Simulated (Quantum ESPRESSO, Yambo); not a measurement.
# Quasiparticle gap of PbS (Galena) in Yambo, part 3 of 3

How does a plane-wave GW calculation on PbS (Galena) run from the first input to the gap?

Quantum ESPRESSO 7.5 and Yambo 5.3.0; PBE and many-body steps on it, plane waves. Known limits of the many-body steps: not at the basis limit; model gap, bands may invert with spin-orbit coupling; no spin-orbit coupling; coarse k mesh.

So far. Step 3 (Bands along the symmetry lines): The gap is 0.368 eV, as in the run before at this level. Step 4 (Empty states on the mesh, 4×4×4 mesh, 132 bands): On this mesh the gap is 0.368 eV.

The database entry behind the starting cell differs from later determinations by our own check (about 0.1 % short), so it need not match the best structure at ambient conditions.

## Step 6: Screening and self-energy, 4×4×4 mesh, 132 bands, screening to 163.3 eV

G0W0 replaces the xc potential by the self-energy, built once from these orbitals. Only a window of levels is corrected, while the sums run over the empty bands that the input names.

This step: G0W0 on PBE, plane waves, norm-conserving pseudopotentials.

The input, gw1.in:

```
HF_and_locXC
gw0
dyson
ppa
em1d
rim_cut
RandQpts= 1000000
RandGvec= 1 RL
EXXRLvcs= 76 Ry
VXCRLvcs= 304 Ry
Chimod= "HARTREE"
% BndsRnXp
 1 | 132 |
%
NGsBlkXp= 12 Ry
% LongDrXp
 1 | 1 | 1 |
%
% GbndRnge
 1 | 132 |
%
DysSolver= "n"
ExtendOut
PPAPntXp= 27.21138 eV
% QPkrange
 3 | 3 | 13 | 16 |
 1 | 1 | 13 | 16 |
%
```

Run with:

```
> OMP_NUM_THREADS=1 mpirun -n 4 yambo -F gw1.in -J gw1 -C gw1 > gw1.log
```

The program printed:

```text
 Yambo, version 5.3.0

 [02] CORE Variables Setup
 =========================

  [... cell, symmetries and grids as in the set-up ...]

  [02.05] Energies & Occupations
  ==============================

  [X] === General ===
  [X] Electronic Temperature                        :  0.000000  0.000000 [eV K]
  [X] Bosonic    Temperature                        :  0.000000  0.000000 [eV K]
  [X] Finite Temperature mode                       : no
  [X] El. density                                   :  0.53669E+24 [cm-3]
  [X] Fermi Level                                   :  9.908065 [eV]

  [X] === Gaps and Widths ===
  [X] Conduction Band Min                           :  0.368214 [eV]
  [X] Valence Band Max                              :  0.000000 [eV]
  [X] Filled Bands                                  :  14
  [X] Empty Bands                                   :   15  132
  [X] Direct Gap                                    :  0.368214 [eV]
  [X] Direct Gap localized at k                     :  3
  [X] Indirect Gap                                  :  0.368214 [eV]
  [X] Indirect Gap between kpts                     :  3  3
  [X] Last valence band width                       :  3.438853 [eV]
  [X] 1st conduction band width                     :  4.848504 [eV]

 [03] Transferred momenta grid and indexing
 ==========================================

 IBZ Q-points                                      :   8
 BZ  Q-points                                      :   64

 K/Q-points units:
 rlu = crystal or reduced units; cc = cartesian coordinates; iku = interal k-units

 Q [1]          [rlu]:  0.000000  0.000000  0.000000
 Q [2]          [rlu]:  0.43103E-17  0.43103E-17  0.25000
 Q [3]          [rlu]: -0.86205E-17 -0.86205E-17 -0.50000
 Q [4]          [rlu]:  0.82859E-17  0.25000      0.25000
 Q [5]          [rlu]:  0.91933E-17  0.25000      0.50000
 Q [6]          [rlu]: -0.86205E-17  0.25000     -0.25000
 Q [7]          [rlu]: -0.16572E-16 -0.50000     -0.50000
 Q [8]          [rlu]:  0.250000 -0.500000 -0.250000

 [04] Coloumb potential Random Integration (RIM)
 ===============================================

  [04.01] RIM initialization
  ==========================

  * Diagonal components only detected *

  8 x (sBL volume)        :  0.088068 [a.u.]
  sBZ random points       :  1000000
  Points outside the sBZ  :   7999624
  RL volume               :  0.704546 [a.u.]
  Integrated volume       :  0.704579 [a.u.]

  [04.02] RIM integrals
  =====================

  Gamma point sphere radius             :  0.080703 [a.u.]
  Points outside the sphere             :   799635
  [Int_sBZ(q=0) 1/q^2]*(Vol_sBZ)^(-1/3) =:  7.763403
                                 should be <:  7.795600

  Summary of Coulomb integrals for non-metallic bands |Q|[au] RIM/Bare

  Q [1] 0.100000E-4 0.995870 * Q [2] 0.242726 1.064399
  Q [4] 0.280276 1.062895 * Q [6] 0.396371 1.025542
  Q [5] 0.464786 1.018794 * Q [3] 0.485453 1.016436
  Q [7] 0.560553 1.013461 * Q [8] 0.626717 1.010414

 [05] Dipoles
 ============

  [05.01] Setup: observables and procedures
  =========================================

 [06] Dynamic Dielectric Matrix (PPA)
 ====================================

 [WR./gw1//ndb.pp]---------------------------------------------------------------
  Brillouin Zone Q/K grids (IBZ/BZ)                :    8   64    8   64
  RL vectors                                       :   4909 [WF]
  Coulomb cutoff potential                         : none
  Electronic Temperature                           :  0.000000 [K]
  Bosonic    Temperature                           :  0.000000 [K]
  PPA    diel. fun.  energies                      : Perdew, Burke & Ernzerhof(X)+Perdew, Burke & Ernzerhof(C)
  wavefunctions                                    : Perdew, Burke & Ernzerhof(X)+Perdew, Burke & Ernzerhof(C)
  Global Gauge                                     : length
  X matrix size                                    :  283
  X band range                                     :    1  132
  X e/h energy range                               : -1.000000 -1.000000 [eV]
  X Time ordering                                  : R
  X Hxc Kernel                                     : HARTREE
  X Drude frequency                                :  0.000000  0.000000
  X poles                                          :  100.0000 [o/o]
  RL vectors in the sum                            :   4909
  [r,Vnl] included                                 : yes
  Field direction                                  :  0.577350E-5  0.577350E-5  0.577350E-5
  BZ energy Double Grid                            : no
  BZ energy DbGd points                            : 0
  BZ Q point size factor                           : -1.000000
  X Optical Averaged directions                    : none

 [07] Local Exchange-Correlation + Non-Local Fock
 ================================================

 [VXC] Plane waves :  31283
 [EXS] Plane waves :   3943

 QP @ state[ 1 ] K range:  1  1
 QP @ state[ 1 ] b range:  13  16
 QP @ state[ 2 ] K range:  3  3
 QP @ state[ 2 ] b range:  13  16

 [xc] Functional : Perdew, Burke & Ernzerhof(X)+Perdew, Burke & Ernzerhof(C)
 [xc] LIBXC used to calculate xc functional
  PP Number of Atomic Species                      :  2
  NLCC RL compoments                               :  31283
  PP Number of Atomic Species                      :  2
  NLCC RL compoments                               :  31283

 [xc] E_xc :  -18.16916 [Ha]
      E_xc :  -36.33832 [Ry]

  Local XC kind (lXC) : Perdew, Burke & Ernzerhof(X)+Perdew, Burke & Ernzerhof(C)
  Non-Local XC kind (nlXC) : Hartree-Fock

  Corrections @ K [1] :  [eV]
 <13|nlXC|13> = -15.58539  0.11355E-16 <13|lXC|13> = -12.64450 -0.28323E-15
 <14|nlXC|14> = -15.58543 -0.51694E-17 <14|lXC|14> = -12.64450  0.000000
 <15|nlXC|15> = -7.031867  0.72262E-18 <15|lXC|15> = -12.02605  0.75527E-15
 <16|nlXC|16> = -7.031366 -0.17292E-17 <16|lXC|16> = -12.02605  0.37763E-15

  Corrections @ K [3] :  [eV]
 <13|nlXC|13> = -15.81710 -0.68844E-17 <13|lXC|13> = -13.03233 -0.18882E-15
 <14|nlXC|14> = -15.16526 -0.31092E-17 <14|lXC|14> = -13.95007 -0.18513E-15
 <15|nlXC|15> = -6.678642 -0.60887E-18 <15|lXC|15> = -9.983040 -0.94408E-16
 <16|nlXC|16> = -7.283796  0.44758E-18 <16|lXC|16> = -10.96201 -0.67303E-16

 [08] Dyson equation: Newton solver
 ==================================

  [08.01] G0W0 (W PPA)
  ====================

  [  GW  ] Bands range     :    1  132
  [GW/PPA] G damping       :  0.100000 [eV]

  QP @ state[ 1 ] K range:  1  1
  QP @ state[ 1 ] b range:  13  16
  QP @ state[ 2 ] K range:  3  3
  QP @ state[ 2 ] b range:  13  16

   Sc/G bands                                       :    1  132
   Sc/G damping                                     :  0.100000 ev
   Sc bands terminator                              : no
   Sx RL components                                 :   3943

   QP @ state[ 1 ] K range                          :  1  1
   QP @ state[ 1 ] b range                          :  13  16
   QP @ state[ 2 ] K range                          :  3  3
   QP @ state[ 2 ] b range                          :  13  16
   GF energies kind                                 : Perdew, Burke & Ernzerhof(X)+Perdew, Burke & Ernzerhof(C)
   GF WF`s kind                                     : Perdew, Burke & Ernzerhof(X)+Perdew, Burke & Ernzerhof(C)
   Xs energies kind                                 : Perdew, Burke & Ernzerhof(X)+Perdew, Burke & Ernzerhof(C)
   Xs WF`s kind                                     : Perdew, Burke & Ernzerhof(X)+Perdew, Burke & Ernzerhof(C)

 [11] Game Over & Game summary
```

Numbers from this step:

- G0W0 gap on the points computed: 0.5990 eV
- starting gap on the mesh: 0.3682 eV
- k of the valence top: 0, 0, -0.5
- k of the conduction bottom: 0, 0, -0.5
- least direct G0W0 gap on the computed points: 0.5990 eV
- Z at the valence top: 0.7854
- Z at the conduction bottom: 0.8086

The gap on the mesh goes from 0.37 eV to 0.60 eV, a correction of +0.23 eV.

Limits: finite bands, cutoff and mesh; model gap, bands may invert with spin-orbit coupling; no spin-orbit coupling; coarse k mesh. v1 is the top filled band, c1 the lowest empty one. Levels before and after the correction, in eV, zero at the valence-band top of each column:

```csv
,conduction bottom,valence top
Kohn-Sham,0.37,0.00
G0W0,0.60,0.00
```

```csv
,level,energy (eV)
Kohn-Sham,(0 0 -0.5) v2,-1.781
Kohn-Sham,(0 0 -0.5) v1,0.000
Kohn-Sham,(0 0 -0.5) c1,0.368
Kohn-Sham,(0 0 -0.5) c2,1.964
G0W0,(0 0 -0.5) v2,-2.018
G0W0,(0 0 -0.5) v1,0.000
G0W0,(0 0 -0.5) c1,0.599
G0W0,(0 0 -0.5) c2,2.382
```

## Step 7: Where the time went

Times are wall times on the hardware named with each run, good to a factor of about two.

```csv
step,time,memory (GiB)
ground state,5.7 s,0.27
bands along the symmetry lines,5 s,0.23
empty states on the mesh,8.2 s,0.38
```

## Step 8: Results

* PBE gap: 0.37 eV, direct
* G0W0 gap on the mesh: 0.60 eV
* GW settings: 4×4×4 mesh, 132 bands, screening to 163.3 eV, Godby-Needs plasmon pole
* known limits: not at the basis limit; model gap, bands may invert with spin-orbit coupling; no spin-orbit coupling; coarse k mesh

In words: G0W0 moves the gap on the mesh from 0.37 eV to 0.60 eV (+0.23 eV), with Z of 0.79 and 0.81 at the edges. Only 2 of the mesh's irreducible points were corrected, so a valley elsewhere could overtake. The dearest step here is «screening and self-energy». Bands and cutoff are finite, so the gap is not at the basis limit. The miss can reach some tenths of an eV and take either sign; the mesh is an error of its own. In the G0W0 run levels were corrected at 2 k points alone, so a gap called «on the mesh» is the least over those, and an edge elsewhere would be missed. The 4×4×4 mesh is coarse for this cell, which bears on the long-range parts of exchange and screening. Where an edge is built on 6p states of lead, bismuth or thallium, scalar-relativistic gaps usually stand too wide, by a few tenths to over one eV. With atoms this heavy and so narrow a gap, spin-orbit coupling can invert the bands. These scalar-relativistic gaps are then model values, not to be set against experiment, and a spin-orbit change taken from DFT can't simply be added.

[Paths, hosts, dates, memory and timing lines, banners, echoed tables and standing remarks are left out of the program output.]

[Logs are printed without paths, hosts, clocks, repeated set-up lines and the standing remarks that a program may print on its own settings, such as how far it seeks lower states.]

[Runs of the session that timed out or met a known fault of the program may be left out.]

[Hosts, paths, dates, database ids (printed as entryN), source tags and the programs' standing remarks are cut or masked in the printed files.]
